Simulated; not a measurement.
# SrCd2P2 (P-3m1): V_P, q = +1

Wanted: the geometry of V_P at charge +1 in SrCd2P2 (P-3m1), and the states that it brings. We take a cell of 40 host atoms with 1 P taken out.

Calculated with an electronic-structure code; plane-wave PAW DFT, PBEsol and LDA; relaxation and single points of a defect supercell at fixed charge in a uniform background.

**1. The starting structure**

The cell holds 39 atoms: 8 Sr, 16 Cd and 15 P. Its edges and angles: a = 8.618 Å, b = 8.618 Å, c = 14.368 Å, α = 90.0°, β = 90.0°, γ = 120.0°. It derives from SrCd2P2 (space group P-3m1). Nearest the centre at fractional (0.333, 0.667, 0.374): Cd31 at 2.62 Å, Cd2 at 2.62 Å, Cd12 at 2.62 Å, Cd13 at 2.75 Å, Sr35 at 3.08 Å, Sr15 at 3.08 Å, Sr25 at 3.08 Å, P33 at 4.31 Å. The cell carries charge +1.

Screening for the image-charge correction: ε∞ = (12.06, 12.06, 10.95), ε0 = (18.72, 18.72, 23.60), computed on the host (DFPT, PBEsol).

The cell's shortest repeat is 8.6 Å.

**2. Geometry, PBEsol**

The atoms start from small random displacements, which break the site symmetry. Forces are taken at the zone centre alone. The cell holds 1 electron fewer than the neutral one, with a uniform background that keeps it neutral on the whole.

Contents of qp1.relax/input.yaml:

```yaml
crystal:
  lattice:
    - [8.61848826, 0.0, 0.0]
    - [-4.30924413, 7.46382977, 0.0]
    - [0.0, 0.0, 14.36849301]
  atoms:
    - { symbol: Sr, position: [0.0, 0.0, 0.0] }
    - { symbol: Cd, position: [0.16666667, 0.33333333, 0.31757523] }
    - { symbol: Cd, position: [0.33333333, 0.16666667, 0.18242477] }
    - { symbol: P, position: [0.33333333, 0.16666667, 0.37372976] }
    - { symbol: P, position: [0.16666667, 0.33333333, 0.12627024] }
    - { symbol: Sr, position: [0.0, 0.0, 0.5] }
    - { symbol: Cd, position: [0.16666667, 0.33333333, 0.81757523] }
    - { symbol: Cd, position: [0.33333333, 0.16666667, 0.68242477] }
    - { symbol: P, position: [0.33333333, 0.16666667, 0.87372976] }
    - { symbol: P, position: [0.16666667, 0.33333333, 0.62627024] }
    - { symbol: Sr, position: [0.0, 0.5, 0.0] }
    - { symbol: Cd, position: [0.16666667, 0.83333333, 0.31757523] }
    - { symbol: Cd, position: [0.33333333, 0.66666667, 0.18242477] }
    - { symbol: P, position: [0.16666667, 0.83333333, 0.12627024] }
    - { symbol: Sr, position: [0.0, 0.5, 0.5] }
    - { symbol: Cd, position: [0.16666667, 0.83333333, 0.81757523] }
    - { symbol: Cd, position: [0.33333333, 0.66666667, 0.68242477] }
    - { symbol: P, position: [0.33333333, 0.66666667, 0.87372976] }
    - { symbol: P, position: [0.16666667, 0.83333333, 0.62627024] }
    - { symbol: Sr, position: [0.5, 0.0, 0.0] }
    - { symbol: Cd, position: [0.66666667, 0.33333333, 0.31757523] }
    - { symbol: Cd, position: [0.83333333, 0.16666667, 0.18242477] }
    - { symbol: P, position: [0.83333333, 0.16666667, 0.37372976] }
    - { symbol: P, position: [0.66666667, 0.33333333, 0.12627024] }
    - { symbol: Sr, position: [0.5, 0.0, 0.5] }
    - { symbol: Cd, position: [0.66666667, 0.33333333, 0.81757523] }
    - { symbol: Cd, position: [0.83333333, 0.16666667, 0.68242477] }
    - { symbol: P, position: [0.83333333, 0.16666667, 0.87372976] }
    - { symbol: P, position: [0.66666667, 0.33333333, 0.62627024] }
    - { symbol: Sr, position: [0.5, 0.5, 0.0] }
    - { symbol: Cd, position: [0.66666667, 0.83333333, 0.31757523] }
    - { symbol: Cd, position: [0.83333333, 0.66666667, 0.18242477] }
    - { symbol: P, position: [0.83333333, 0.66666667, 0.37372976] }
    - { symbol: P, position: [0.66666667, 0.83333333, 0.12627024] }
    - { symbol: Sr, position: [0.5, 0.5, 0.5] }
    - { symbol: Cd, position: [0.66666667, 0.83333333, 0.81757523] }
    - { symbol: Cd, position: [0.83333333, 0.66666667, 0.68242477] }
    - { symbol: P, position: [0.83333333, 0.66666667, 0.87372976] }
    - { symbol: P, position: [0.66666667, 0.83333333, 0.62627024] }
  host:
    repeats: [2, 2, 2]
    atoms:
      - { symbol: Sr, position: [0.0, 0.0, 0.0] }
      - { symbol: Cd, position: [0.33333333, 0.66666667, 0.63515045] }
      - { symbol: Cd, position: [0.66666667, 0.33333333, 0.36484955] }
      - { symbol: P, position: [0.66666667, 0.33333333, 0.74745951] }
      - { symbol: P, position: [0.33333333, 0.66666667, 0.25254049] }
total_charge: 1
basis:
  ecutwfc: 420
  xc_grid: 2
hamiltonian:
  xc: pbesol
kpoints:
  mp_grid: { grid: [1, 1, 1] }
scf:
  occupations: { method: fixed }
  max_iter: 100
output:
  forces: true
  charged_corrections:
    epsilon: [12.06, 12.06, 10.95]
    static_epsilon: [18.72, 18.72, 23.6]
    defect_position: [0.333333, 0.666667, 0.372837]
relax:
  f_tol: 0.02
  max_steps: 80
  random_displacement: { seed: 5778 }
checkpoint:
  write: "../qp1.relax.run"
  compress: false
  write_wavefunctions: true
  write_every: 100000
```

Started as:

```console
$ dft run input.yaml --threads 4 --pin off --max-ram 6594MiB --backend cpu --events-out ev --progress --plain --runs-dir out
```

Numbers of over 12 decimals in the logs are rounded to 6 here.

What it wrote:

```text
[... repeated set-up lines and file paths are left out, and long positions are rounded to six places ...]
Engine: dft, aarch64-unknown-linux-gnu
Pseudopotentials: kind: paw
Pseudopotential: Sr, paw, valence charge 10, recommended cutoff 420 eV (normal), Sr.paw
Pseudopotential: Cd, paw, valence charge 20, recommended cutoff 420 eV (normal), Cd.paw
Pseudopotential: P, paw, valence charge 5, recommended cutoff 420 eV (normal), P.paw
Functional definition: PBEsol
  exchange = pbesol_x
  correlation = pbesol_c
Crystal: 39 atoms, lattice volume = 924.281 Å³
Basis set: ecut = 420 eV, 18007 PW (Γ), exchange–correlation on 120×120×200 points (8 copies of the dense FFT grid, shifted against one another)
Bands: 285, of which v1, the nominal top of the filled ones, is band 237 counted from 1 (236 counted from 0)
Symmetry: 1 space group operations
k-points: 1
Non-local potential: Sr, projectors of the file, l = 0: 3, l = 1: 2, l = 2: 2
Non-local potential: Cd, projectors of the file, l = 0: 3, l = 1: 2, l = 2: 2, l = 3: 1
Non-local potential: P, projectors of the file, l = 0: 2, l = 1: 2, l = 2: 2
PAW form: soft (Blöchl's): semilocal exchange-correlation on the pseudo side does not see the compensation charge
PAW frozen core: Sr, regenerated for the run's functional, and the local potential with it (the file was generated under x = pbe(κ = 0.804, μ = 0.219515), c = pbe(β = 0.066725))
PAW frozen core: Cd, regenerated for the run's functional, and the local potential with it (the file was generated under x = pbe(κ = 0.804, μ = 0.219515), c = pbe(β = 0.066725))
PAW frozen core: P, regenerated for the run's functional, and the local potential with it (the file was generated under x = pbe(κ = 0.804, μ = 0.219515), c = pbe(β = 0.066725))
PAW one-centre angular grid: Sr, 110 points (default); XC on 64 Gauss nodes
PAW one-centre angular grid: Cd, 590 points (default); XC on 64 Gauss nodes
PAW one-centre angular grid: P, 110 points (default); XC on 64 Gauss nodes
Initial density: superposition of atomic densities (neutral atoms scaled as one to the charged cell's electrons: chi_scale 0, normalization atom), corrected by the library's trained network
Initial wavefunctions: pseudopotential atomic-orbital guess
Functional: x = pbesol(κ = 0.804, μ = 0.123457), c = pbesol(β = 0.046)
SCF iter   1: F=—  HF=-170006.977084 eV  |F-HF|=—  |Δ(HF+E_count)|=         —  Δρ=8.18e-3  dr2=1.29e0  ethr=1.77e-3  ⟨swp⟩=6.0  Hψ=987  notcnv=0  defer=41
preconditioner: auto → Resta (q_TF=auto, 2.441 Å⁻¹)  ε∞=4.6  [insulator: Δε(μ)=0.932 eV  Ē_g=11.673 eV  n_scr=244 (ndim 8)  ℏωp=22.2 eV  f_vac=0.020  ε∞_Penn≈4.6]
SCF iter   2: F=—  HF=-170006.724387 eV  |F-HF|=—  |Δ(HF+E_count)|=   2.53e-1  Δρ=3.15e-3  dr2=1.65e-1  ethr=2.72e-4  ⟨swp⟩=3.0  Hψ=444  notcnv=0  defer=46
SCF iter   3: F=—  HF=-170006.697431 eV  |F-HF|=—  |Δ(HF+E_count)|=   2.70e-2  Δρ=1.44e-3  dr2=4.15e-2  ethr=3.49e-5  ⟨swp⟩=3.0  Hψ=290  notcnv=0  defer=46
SCF iter   4: F=—  HF=-170006.694494 eV  |F-HF|=—  |Δ(HF+E_count)|=   2.94e-3  Δρ=4.74e-4  dr2=8.95e-3  ethr=8.76e-6  ⟨swp⟩=4.0  Hψ=532  notcnv=0  defer=46
SCF iter   5: F=—  HF=-170006.692653 eV  |F-HF|=—  |Δ(HF+E_count)|=   1.84e-3  Δρ=2.14e-4  dr2=6.65e-4  ethr=1.89e-6  ⟨swp⟩=2.0  Hψ=304  notcnv=0  defer=46
SCF iter   6: F=—  HF=-170006.692894 eV  |F-HF|=—  |Δ(HF+E_count)|=   2.41e-4  Δρ=6.43e-5  dr2=5.43e-5  ethr=1.40e-7  ⟨swp⟩=3.0  Hψ=415  notcnv=0  defer=46
SCF iter   7: F=-170006.692910 eV  HF=-170006.692909 eV  |F-HF|=9.48e-7  |Δ(HF+E_count)|=   1.53e-5  Δρ=1.69e-5  dr2=4.43e-6  ethr=2.11e-9  ⟨swp⟩=6.0  Hψ=988  notcnv=0
SCF 1 converged in 7 iterations: F = -170006.692910 eV  dr2 = 4.43e-6
  greatest PAW one-centre occupation: 1.000 electrons in one spin orbital (limit 2), on the Cd atom at site 30 (counted from 0), in its partial waves of l = 0
relax step   1: F+E_penalty+E_count = -170006.69291027 eV  Δ(F+E_penalty+E_count) = +0.000e0 eV  max|allowed force component| = 8.355e-1 eV/Å  Δτ_max = 0.0000 Å  (7 SCF iters, dr2 threshold 1.00e-5 eV, accepted)
[... the SCF cycles and remarks between the steps are left out from here to the last step ...]
relax step   2: F+E_penalty+E_count = -170007.51545944 eV  Δ(F+E_penalty+E_count) = -8.225e-1 eV  max|allowed force component| = 4.528e-1 eV/Å  Δτ_max = 0.1945 Å  (6 SCF iters, dr2 threshold 4.36e-5 eV, accepted)
relax step   3: F+E_penalty+E_count = -170007.60535661 eV  Δ(F+E_penalty+E_count) = -8.990e-2 eV  max|allowed force component| = 1.996e-1 eV/Å  Δτ_max = 0.0850 Å  (6 SCF iters, dr2 threshold 1.28e-5 eV, accepted)
relax step   4: F+E_penalty+E_count = -170007.65117704 eV  Δ(F+E_penalty+E_count) = -4.582e-2 eV  max|allowed force component| = 4.559e-2 eV/Å  Δτ_max = 0.0641 Å  (6 SCF iters, dr2 threshold 7.74e-6 eV, accepted)
SCF iter   1: F=—  HF=-170007.655139 eV  |F-HF|=—  |Δ(HF+E_count)|=         —  Δρ=3.65e-4  dr2=3.71e-3  ethr=3.97e-6  ⟨swp⟩=6.0  Hψ=680  notcnv=0  defer=46
SCF iter   2: F=—  HF=-170007.654679 eV  |F-HF|=—  |Δ(HF+E_count)|=   4.60e-4  Δρ=1.89e-4  dr2=5.32e-4  ethr=7.82e-7  ⟨swp⟩=2.0  Hψ=471  notcnv=0  defer=46
SCF iter   3: F=—  HF=-170007.654484 eV  |F-HF|=—  |Δ(HF+E_count)|=   1.95e-4  Δρ=6.69e-5  dr2=1.13e-4  ethr=1.12e-7  ⟨swp⟩=2.0  Hψ=411  notcnv=0  defer=46
SCF iter   4: F=—  HF=-170007.654142 eV  |F-HF|=—  |Δ(HF+E_count)|=   3.41e-4  Δρ=2.46e-5  dr2=9.64e-6  ethr=2.39e-8  ⟨swp⟩=3.0  Hψ=426  notcnv=0  defer=46
SCF iter   5: F=—  HF=-170007.652907 eV  |F-HF|=—  |Δ(HF+E_count)|=   1.24e-3  Δρ=7.11e-6  dr2=7.48e-7  ethr=2.03e-9  ⟨swp⟩=3.0  Hψ=412  notcnv=0  defer=46
SCF iter   6: F=—  HF=-170007.652907 eV  |F-HF|=—  |Δ(HF+E_count)|=   8.54e-8  Δρ=2.91e-6  dr2=1.02e-7  ethr=2.11e-11  ⟨swp⟩=6.0  Hψ=1001  notcnv=0
SCF iter   7: F=-170007.652907 eV  HF=-170007.652907 eV  |F-HF|=1.16e-10  |Δ(HF+E_count)|=   2.86e-8  Δρ=9.85e-7  dr2=1.29e-8  ethr=2.11e-11  ⟨swp⟩=5.0  Hψ=807  notcnv=0
SCF 5 converged in 7 iterations: F = -170007.652907 eV  dr2 = 1.29e-8
relax step   5: F+E_penalty+E_count = -170007.65290664 eV  Δ(F+E_penalty+E_count) = -1.730e-3 eV  max|allowed force component| = 1.905e-2 eV/Å  Δτ_max = 0.0119 Å  (7 SCF iters, accepted)
NSCF: frozen V_eff on 1 k-points
the band table was solved once a step of the walk had ended and its energy, with any forces and stress, was formed, with the checks that follow a solve (1209 applications of the Hamiltonian). They found nothing against the state; [...]
SCF converged after 7 iterations
Free energy (F): -170007.652907 eV
Harris-Foulkes:  -170007.652907 eV  (|F-HF|=1.16e-10)
Internal energy: -170007.652907 eV  (E = F + TS)
E sigma→0 (E₀):  -170007.652907 eV
Fermi energy:    9.584614 eV
--- Per-component energies (eV) ---
  E_band       = -8080.688501
  E_kinetic    = 11089.137647
  E_local      = -71743.641226  (includes V_loc(G=0)·N_el)
  E_nonlocal   = 2707.114354
  E_hartree    = 32332.973362
  E_xc         = -5097.052088
  E_vxc        = -5741.412698  (∫ρ·V_xc dr)
  E_paw        = -93675.050765  (= ΣΔE_a)
  E_vpaw       = -9057.837104  (= ΣTr[D̂ρ^β])
  E_aug_tail   = 0.000222  (compensation charges beyond the density's cutoff)
  E_ewald      = -45628.371988
  E_core_change = 7.237576  (= ΣΔE_core)
  E_smearing   = -0.000000  (= −TS)
  E_closure    = 0.000000  (closes the sum)
  E_deformation_potential = 15.585004  (in the stress; not in F)
  Σ components = -170007.652907   (vs F -170007.652907, Δ=0.00e0)
--- Forces (eV/Å), atoms counted from 1 ---
  atom   1  Sr    -0.00115806    -0.00038091    -0.01162759
  atom   2  Cd    -0.00036823    -0.00073741     0.00495831
  atom   3  Cd     0.00133820    -0.00017435     0.00931322
  atom   4  P     -0.00100173    -0.00273892    -0.01029290
  atom   5  P      0.00140578    -0.00024147    -0.00558345
  atom   6  Sr    -0.00004577    -0.00140763     0.01904669
  atom   7  Cd     0.00100394    -0.00074869    -0.00859329
  atom   8  Cd    -0.00239455    -0.00119395    -0.00435672
  atom   9  P      0.00011337     0.00033349     0.00513858
  atom  10  P      0.00066345    -0.00191686     0.00465983
  atom  11  Sr     0.00556249     0.00347419    -0.00714704
  atom  12  Cd    -0.00127090     0.00017996     0.00515903
  atom  13  Cd     0.00068566     0.00032639     0.01494647
  atom  14  P     -0.00186417     0.00194005    -0.00658413
  atom  15  Sr     0.00839943     0.00570891     0.00464938
  atom  16  Cd    -0.00041168     0.00141324    -0.00937242
  atom  17  Cd    -0.00019931    -0.00011918    -0.00835140
  atom  18  P      0.00186843     0.00028274     0.00243705
  atom  19  P     -0.00189034     0.00106358     0.00436402
  atom  20  Sr     0.00108528    -0.00675657    -0.00663299
  atom  21  Cd     0.00002497     0.00130146     0.00772920
  atom  22  Cd    -0.00146161     0.00077459     0.00939864
  atom  23  P     -0.00054623    -0.00044029    -0.00871312
  atom  24  P      0.00159081     0.00096580    -0.00551105
  atom  25  Sr     0.00075480    -0.00853419     0.00635677
  atom  26  Cd     0.00104010     0.00026650    -0.01072819
  atom  27  Cd     0.00212297    -0.00124181    -0.00554008
  atom  28  P     -0.00282112     0.00172447     0.00406137
  atom  29  P     -0.00010985     0.00023633     0.01159199
  atom  30  Sr    -0.00548424     0.00446276    -0.00784670
  atom  31  Cd    -0.00199069    -0.00145728     0.00598915
  atom  32  Cd     0.00126361    -0.00144902     0.00945800
  atom  33  P      0.00165351     0.00217938    -0.00846432
  atom  34  P     -0.00100994    -0.00071401    -0.00577424
  atom  35  Sr    -0.00856088     0.00500061     0.00543250
  atom  36  Cd     0.00033026     0.00008964    -0.00715927
  atom  37  Cd    -0.00124140     0.00194160    -0.00503942
  atom  38  P      0.00088027    -0.00353265     0.00457991
  atom  39  P      0.00204154     0.00011995     0.00410233
  max |Σ_I F_I| component: 5.41e-5 eV/Å
--- Charged-cell corrections in eV (Makov–Payne, q = +1.000 e, ε = [18.720, 18.720, 23.600]) ---
  F (periodic)     = -170007.652907  (uncorrected; the corrections below are reported, never added to it)
  E_corr1          = +0.096092  (monopole, q²α_M/2ε̄L, of the cell on which ε is isotropic)
  F Makov-Payne    = -170007.556815  (F + E_corr1; no measured alignment; for a localised charge, not one spread in a band: unchecked)
  no potential alignment in this run, which stands beside a crystal: run the host's input off dft write-host-input, and read the two finished runs by dft place-levels (neither reads a slab, a wire or a sheet, whose cell leaves a vacuum)
--- Band table (eV) ---
  k-point 0: bands = ["-93.0442", "-93.0441", "-93.0436", "-92.9681", [... 277 left out ...] "14.4796", "14.6159", "14.6173", "14.8095"]
--- Relaxed structure (5 steps of the walk, 5 accepted, 0 SCFs on fresh bases) ---
  F+E_penalty+E_count = -170007.65290664 eV   max|allowed force component| = 1.905e-2 eV/Å
  atoms:
    - { symbol: Sr, position: [0.000261, 0.000743, 0.003325] }
    - { symbol: Cd, position: [0.168432, 0.337110, 0.312929] }
    - { symbol: Cd, position: [0.333434, 0.167381, 0.184009] }
    - { symbol: P, position: [0.333176, 0.167274, 0.376016] }
    - { symbol: P, position: [0.169015, 0.338539, 0.120319] }
    - { symbol: Sr, position: [0.000240, 0.000792, 0.497697] }
    - { symbol: Cd, position: [0.167444, 0.335372, 0.814176] }
    - { symbol: Cd, position: [0.326663, 0.163955, 0.690137] }
    - { symbol: P, position: [0.329928, 0.165607, 0.880549] }
    - { symbol: P, position: [0.167402, 0.335173, 0.613924] }
    - { symbol: Sr, position: [0.002127, 0.501719, 0.001432] }
    - { symbol: Cd, position: [0.168385, 0.832613, 0.312951] }
    - { symbol: Cd, position: [0.333585, 0.667430, 0.195368] }
    - { symbol: P, position: [0.169061, 0.831753, 0.120378] }
    - { symbol: Sr, position: [-0.015245, 0.492992, 0.509500] }
    - { symbol: Cd, position: [0.167448, 0.833368, 0.814189] }
    - { symbol: Cd, position: [0.333519, 0.667410, 0.686681] }
    - { symbol: P, position: [0.333356, 0.667345, 0.878017] }
    - { symbol: P, position: [0.167425, 0.833515, 0.613887] }
    - { symbol: Sr, position: [0.499085, -0.001334, 0.001409] }
    - { symbol: Cd, position: [0.666866, 0.334031, 0.309310] }
    - { symbol: Cd, position: [0.833513, 0.167453, 0.183944] }
    - { symbol: P, position: [0.833853, 0.167218, 0.375952] }
    - { symbol: P, position: [0.666669, 0.333990, 0.114096] }
    - { symbol: Sr, position: [0.507908, 0.016121, 0.509465] }
    - { symbol: Cd, position: [0.666856, 0.334085, 0.820607] }
    - { symbol: Cd, position: [0.836961, 0.163990, 0.690195] }
    - { symbol: P, position: [0.835307, 0.165517, 0.880651] }
    - { symbol: P, position: [0.666861, 0.334060, 0.627626] }
    - { symbol: Sr, position: [0.499084, 0.501709, 0.001430] }
    - { symbol: Cd, position: [0.664238, 0.832760, 0.312831] }
    - { symbol: Cd, position: [0.833469, 0.667330, 0.183964] }
    - { symbol: P, position: [0.833752, 0.667835, 0.375971] }
    - { symbol: P, position: [0.662482, 0.831889, 0.120273] }
    - { symbol: Sr, position: [0.507945, 0.493079, 0.509508] }
    - { symbol: Cd, position: [0.665429, 0.833378, 0.814153] }
    - { symbol: Cd, position: [0.837037, 0.674309, 0.690167] }
    - { symbol: P, position: [0.835271, 0.671085, 0.880607] }
    - { symbol: P, position: [0.665832, 0.833584, 0.613960] }
```

Elapsed: 24 s, on 4 threads of Arm Neoverse V2, shared host; peak memory 1.1 GiB.

Relaxation path:

```
step  energy less that of the first step (eV)  largest force component (eV/Å)
   1                                   0.0000                          0.8355
   2                                  -0.8225                          0.4528
   3                                  -0.9124                          0.1996
   4                                  -0.9583                          0.0456
   5                                  -0.9600                          0.0190
```

The atoms that moved most (Å, from the sites as typed, ahead of the random displacement, the mean shift of all atoms taken out):

```
atom      dx      dy      dz  length
 P19   0.007  -0.004  -0.184   0.184
 P10   0.000   0.008  -0.183   0.183
 P39  -0.007  -0.004  -0.183   0.183
 P24  -0.001  -0.001  -0.181   0.181
Cd13   0.000   0.000   0.180   0.180
Sr15  -0.100  -0.058   0.131   0.174
Sr35   0.100  -0.057   0.131   0.174
Sr25   0.000   0.115   0.130   0.174
```

The relaxed structure:

```xyz
39
Lattice="8.6185 0.0000 0.0000 -4.3092 7.4638 0.0000 0.0000 0.0000 14.3685" Properties=species:S:1:pos:R:3 pbc="T T T"
Sr   -0.0010    0.0055    0.0478
Cd   -0.0011    2.5161    4.4963
Cd    2.1524    1.2493    2.6439
P     2.1506    1.2485    5.4028
P    -0.0022    2.5268    1.7288
Sr   -0.0013    0.0059    7.1512
Cd   -0.0021    2.5032   11.6985
Cd    2.1088    1.2237    9.9162
P     2.1298    1.2361   12.6522
P    -0.0016    2.5017    8.8212
Sr   -2.1437    3.7447    0.0206
Cd   -2.1367    6.2145    4.4966
Cd   -0.0011    4.9816    2.8071
P    -2.1272    6.2081    1.7297
Sr   -2.2558    3.6796    7.3207
Cd   -2.1480    6.2201   11.6987
Cd   -0.0016    4.9814    9.8666
P    -0.0027    4.9809   12.6158
P    -2.1489    6.2212    8.8206
Sr    4.3071   -0.0100    0.0202
Cd    4.3080    2.4932    4.4443
Cd    6.4620    1.2498    2.6430
P     6.4660    1.2481    5.4019
P     4.3064    2.4928    1.6394
Sr    4.3079    0.1203    7.3202
Cd    4.3076    2.4936   11.7909
Cd    6.5067    1.2240    9.9171
P     6.4858    1.2354   12.6536
P     4.3078    2.4934    9.0180
Sr    2.1394    3.7447    0.0205
Cd    2.1362    6.2156    4.4949
Cd    4.3076    4.9808    2.6433
P     4.3078    4.9846    5.4021
P     2.1248    6.2091    1.7281
Sr    2.2529    3.6803    7.3209
Cd    2.1438    6.2202   11.6982
Cd    4.3082    5.0329    9.9167
P     4.3069    5.0089   12.6530
P     2.1463    6.2217    8.8217
```

The largest force component ends at 0.0190 eV/Å, within the tolerance of 0.02 eV/Å. The energy fell by 0.96 eV, counted from the randomly displaced start.

The atoms nearest to the centre after the run:

```
atom  distance (Å)
Cd13         2.563
 Cd2         2.610
Cd12         2.620
Cd31         2.620
Sr35         3.250
Sr15         3.252
Sr25         3.257
 P10         4.246
 P39         4.251
 P19         4.252
  P4         4.303
 P23         4.305
```

(Continued in part 2 of 3.)

[Logs are printed without paths, hosts, clocks, repeated set-up lines and the standing remarks that a program may print on its own settings, such as how far it seeks lower states.]

[Hosts, paths, dates, database ids (printed as entryN), source tags and the programs' standing remarks are cut or masked in the printed files.]

[A defect's name tells the site on which it was built; relaxed atoms can leave that site.]

[For some hosts the program warned that the k-mesh of the response run may be too coarse for force constants and the static dielectric constant; such warnings are not shown here.]
